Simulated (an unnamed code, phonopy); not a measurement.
Entries from a set of simulations; values are calculated unless marked as measured.

### How CuI (Marshite, F-43m) expands on warming

Symmetry: F-43m, No. 216, cubic system. The conventional cell has a = 6.195 Å, b = 6.195 Å, c = 6.195 Å, α = 90.00°, β = 90.00°, γ = 90.00°. Nearest to Cu lie 4 I at 2.68 Å. Nearest to I lie 4 Cu at 2.68 Å. Farther neighbours and most contacts between anions are not listed.

- method: DFT RPBE, scalar-relativistic, plane waves, PAW
- program: the unnamed code and phonopy 4.10.0
- settings of one run: cutoff 487.2 eV, 8×8×8 k-mesh, fixed occupations, highest temperature 500 K, 4×4×4 q-mesh
- cost: 6 runs, 29 min in all on 4 threads of Arm Neoverse V2, shared host (the runs of this entry)
- notes: The database entry behind the starting cell differs from later determinations by our own check (about 0.15 % long (mineral sample)). The program’s warnings: phonon interpolation lacks quadrupole term and thermal expansion settings. Between 298.15 and 500 K the bulk modulus falls by 49 % and the Grüneisen parameter grows; in this range the quasi-harmonic approximation, which lacks anharmonicity at fixed volume, tends to overshoot.
- settings of these figures: RPBE, 487.2 eV, k 8×8×8, q 4×4×4
- volume expansion coefficient at 298 K: 130.5 1e-6/K
- C_P at 298 K: 26.69 J/mol-atom/K
- entropy at 298 K: 50.97 J/mol-atom/K
- isothermal bulk modulus at 298 K: 22.24 GPa
- Grüneisen parameter at 298 K: 2.179
- volume at 298 K: 30.67 Å³/atom
- principal linear expansion coefficients at 298 K: 43.51, 43.51, 43.51 1e-6/K

Near room temperature CuI (Marshite) expands by 131 × 10⁻⁶/K in volume by RPBE, with C_P = 26.7 J/(mol K) per mole of atoms and B_T = 22.2 GPa. At some temperatures (first at 500 K) the program's own estimate of the fit error is large against the linear coefficients, so those rows are unreliable.

[Hosts, paths, dates, database ids (printed as entryN), source tags and the programs' standing remarks are cut or masked in the printed files.]

[A step with changed settings may run another functional than the one named; its input shows which.]
